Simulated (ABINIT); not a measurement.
# Excitons of Li2HN (R3m): kernels and approximations, part 2 of 2

Aim: the absorption spectrum of Li2HN (R3m) with electron-hole interaction, and what each part of the kernel does.

ABINIT 10.8.3.22 (patched build); PBEsol and many-body steps on it, plane waves. Known limits of the many-body steps: not at the basis limit; coarse k mesh; bindings not settled in the k mesh.

So far. Step 12 (Empty states on the mesh, 8×8×8 mesh, 22 bands): On this mesh the gap is 2.452 eV.

### 13. Denser, shifted k mesh (8×8×8) (continued)

Mean over the three Cartesian directions of q; broadening 0.15 eV; transition window only. Limits: finite bands, cutoff and mesh; exciton not shown settled in the k mesh. The ε₂ by photon energy; read off at these points:

| photon energy (eV) | BSE | no electron-hole interaction | Kohn-Sham, no shift |
| --- | --- | --- | --- |
| 0.00 | 0 | 0 | 0 |
| 0.30 | 0.00653 | 0.00287 | 0.00663 |
| 0.50 | 0.0111 | 0.00483 | 0.0113 |
| 0.80 | 0.0185 | 0.0079 | 0.0190 |
| 1.10 | 0.0271 | 0.0112 | 0.0283 |
| 1.40 | 0.0375 | 0.0149 | 0.0405 |
| 1.60 | 0.0462 | 0.0177 | 0.0517 |
| 1.90 | 0.0633 | 0.0225 | 0.0791 |
| 2.20 | 0.089 | 0.0283 | 0.154 |
| 2.40 | 0.115 | 0.033 | 0.336 |
| 2.70 | 0.187 | 0.0421 | 0.472 |
| 3.00 | 0.385 | 0.0553 | 0.772 |
| 3.20 | 0.860 | 0.0686 | 0.906 |
| 3.50 | 2.23 | 0.106 | 0.857 |
| 3.70 | 2.38 | 0.175 | 1.12 |
| 3.80 | 2.26 | 0.255 | 1.26 |
| 4.10 | 1.58 | 0.404 | 1.56 |
| 4.30 | 1.64 | 0.648 | 2.19 |
| 4.60 | 2.12 | 0.884 | 3.53 |
| 4.90 | 3.18 | 0.845 | 3.57 |
| 5.10 | 5.76 | 1.00 | 3.46 |
| 5.20 | 6.29 | 1.16 | 3.40 |
| 5.40 | 3.31 | 1.41 | 3.23 |
| 5.70 | 2.52 | 1.91 | 3.10 |
| 5.90 | 2.59 | 2.86 | 2.80 |
| 6.20 | 2.40 | 3.64 | 1.92 |
| 6.50 | 2.51 | 3.48 | 1.56 |
| 6.70 | 3.10 | 3.38 | 1.70 |
| 6.80 | 2.73 | 3.31 | 2.07 |
| 7.00 | 2.51 | 3.07 | 2.76 |
| 7.30 | 2.70 | 3.02 | 2.91 |
| 7.50 | 3.95 | 2.40 | 2.84 |
| 7.60 | 3.34 | 2.08 | 2.96 |
| 7.80 | 2.89 | 1.79 | 3.53 |
| 8.10 | 3.11 | 1.53 | 3.91 |
| 8.30 | 4.04 | 2.18 | 3.84 |
| 8.40 | 3.90 | 2.53 | 3.67 |
| 8.60 | 2.56 | 3.03 | 3.21 |
| 8.90 | 2.31 | 2.84 | 3.55 |
| 9.20 | 2.03 | 3.30 | 2.24 |
| 9.50 | 1.42 | 3.94 | 1.15 |
| 9.70 | 1.16 | 3.87 | 0.76 |
| 10.00 | 0.651 | 3.33 | 0.756 |

### 14. Window without empty bands

File run.abi:

```
acell 3*1.0 Angstrom
rprim 
  1.801550854310 1.040125870694 3.032341226900
  -1.801550854310 1.040125870694 3.032341226900
  0.000000000000 -2.080251741389 3.032341226900
ntypat 3
znucl 3 1 7
natom 4
typat 1 1 2 3
xred 
  0.282210000000 0.282210000000 0.282210000000
  0.747246000000 0.747246000000 0.747246000000
  0.088517000000 0.088517000000 0.088517000000
  0.975026000000 0.975026000000 0.975026000000
pp_dirpath "pseudos"
pseudos "Li.upf, H.upf, N.upf"
ecut 36
ngkpt 4 4 4
nshiftk 1
shiftk 0 0 0
kptopt 1
chksymbreak 0
istwfk *1
occopt 1
irdwfk 1
optdriver 99
bs_calctype 1
mbpt_sciss 1.472 eV
bs_loband 5
nband 6
bs_exchange_term 1
bs_coulomb_term 11
bs_coupling 0
bs_algorithm 1
bs_freq_mesh 0 7 0.05 eV
zcut 0.15 eV
ecuteps 3.6
ecutwfn 18
inclvkb 2
irdscr 1
indata_prefix "in"
outdata_prefix "out"
tmpdata_prefix "tmp"
```

On the command line:

```bash
$ abinit run.abi > log
```

Elapsed: 1.1 s, on 1 MPI rank of Intel Xeon Platinum 8375C at 2.90GHz (Ice Lake), shared host; peak memory 0.05 GiB.

The run stopped with an error after 1.1 s.

The program's words: BSp%nbnds cannot be smaller than homo while BSp%nbnds = 6 and Dtset%nelect =    12.00

The fault put into this input: window without empty bands.

### 15. The runs together

Times are wall times on 1 MPI rank of Intel Xeon Platinum 8375C at 2.90GHz (Ice Lake), shared host, good to a factor of about two.

| run | mesh | transitions | broadening (eV) | direct gap (eV) | lowest state (eV) | binding (eV) | mesh cell's term (eV) | tallest peak (eV) | height | time |
| --- | --- | --- | --- | --- | --- | --- | --- | --- | --- | --- |
| excitons | 4×4×4 | 384 | 0.15 | 3.880 | 3.000 | 0.880 | 0.865 | 4.30 | 4.93 | 6.9 s |
| triplet (no exchange term) | 4×4×4 | 256 | 0.15 | 3.880 | 2.948 | 0.932 | 0.865 | - | - | 5.1 s |
| beyond Tamm-Dancoff | 4×4×4 | 256 | 0.15 | 3.880 | 3.000 | 0.880 | 0.865 | 4.30 | 4.71 | 8.1 s |
| RPA with local fields (no direct term) | 4×4×4 | 384 | 0.15 | 3.880 | - | - | - | 6.70 | 4.76 | 2 s |
| model screening | 4×4×4 | 384 | 0.15 | 3.880 | - | - | 0.865 | 5.80 | 4.82 | 7.5 s |
| denser, shifted k mesh (6×6×6) | 6×6×6 | 1296 | 0.15 | 3.957 | - | - | 0.577 | 5.10 | 5.85 | 65 s |
| denser, shifted k mesh (8×8×8) | 8×8×8 | 3072 | 0.15 | 3.924 | - | - | 0.433 | 5.20 | 6.29 | 5.5 min |

### 16. Summary of results

| Item | Value |
| --- | --- |
| excitons | lowest state 3.000 eV (not settled in the k mesh) |
| triplet (no exchange term) | lowest state 2.948 eV (not settled in the k mesh) |
| beyond Tamm-Dancoff | lowest state 3.000 eV (not settled in the k mesh) |
| RPA with local fields (no direct term) | tallest peak 6.7 eV |
| model screening | tallest peak 5.8 eV |
| denser, shifted k mesh (6×6×6) | tallest peak 5.1 eV |
| denser, shifted k mesh (8×8×8) | tallest peak 5.2 eV |

On the 4×4×4 mesh the lowest exciton lies at 3.000 eV, 0.880 eV below the direct gap; one cell of the mesh carries a screened Coulomb term of 0.87 eV by a cubic estimate, rough for this lattice, so this binding is not shown settled. Triplet (no exchange term), against «excitons (4×4×4)»: the lowest state moves by −0.053 eV (keys changed: bs_loband, bs_exchange_term and bs_freq_mesh). Triplets are dark. Beyond Tamm-Dancoff, against «excitons (4×4×4)»: the lowest state stays within 0.01 eV (keys changed: bs_loband, bs_coupling and bs_freq_mesh). RPA with local fields (no direct term), against «excitons (4×4×4)»: the tallest peak goes from 4.30 eV to 6.70 eV (keys changed: bs_coulomb_term, bs_algorithm, bs_haydock_niter and bs_haydock_tol). Model screening, against «excitons (4×4×4)»: the tallest peak goes from 4.30 eV to 5.80 eV (keys changed: bs_coulomb_term, bs_algorithm, irdscr, mdf_epsinf, irdden, bs_haydock_niter and bs_haydock_tol). Denser, shifted k mesh (6×6×6), against «model screening (4×4×4)»: the tallest peak goes from 5.80 eV to 5.10 eV (keys changed: ngkpt, shiftk, kptopt and ecuteps). Denser, shifted k mesh (8×8×8), against «denser, shifted k mesh (6×6×6)»: the tallest peak goes from 5.10 eV to 5.20 eV (keys changed: ngkpt). For «beyond Tamm-Dancoff» the program prints the energy to 0.01 eV alone, so further digits and smaller shifts mean nothing. A rigid shift treats all transitions alike. In the G0W0 table the openings from the upper filled bands to the empty bands at the same k run from +1.47 to +1.83 eV (median +1.65), where the shift is +1.47 eV, so peaks stand off by such differences. Lines within a few meV of each other can be one level split by numerical noise, or distinct levels. Screening is static and electronic alone, and only transitions inside the band window count. The 4×4×4 mesh is coarse for this cell, which bears on the long-range parts of exchange and screening.

[Paths, hosts, dates, memory and timing lines, banners, echoed tables and standing remarks are left out of the program output.]

[Logs are printed without paths, hosts, clocks, repeated set-up lines and the standing remarks that a program may print on its own settings, such as how far it seeks lower states.]

[Runs of the session that timed out or met a known fault of the program may be left out.]

[Hosts, paths, dates, database ids (printed as entryN), source tags and the programs' standing remarks are cut or masked in the printed files.]

[G0W0 gaps are taken among the corrected bands and points alone; a level outside them can change the order at an edge.]

[Where the unnamed code stands beside ABINIT at settings called matched, ABINIT's density can come from a denser mesh and the files from another edition; pairs whose starting gaps differed by over 0.03 eV were left out, so agreement reads better than it is.]
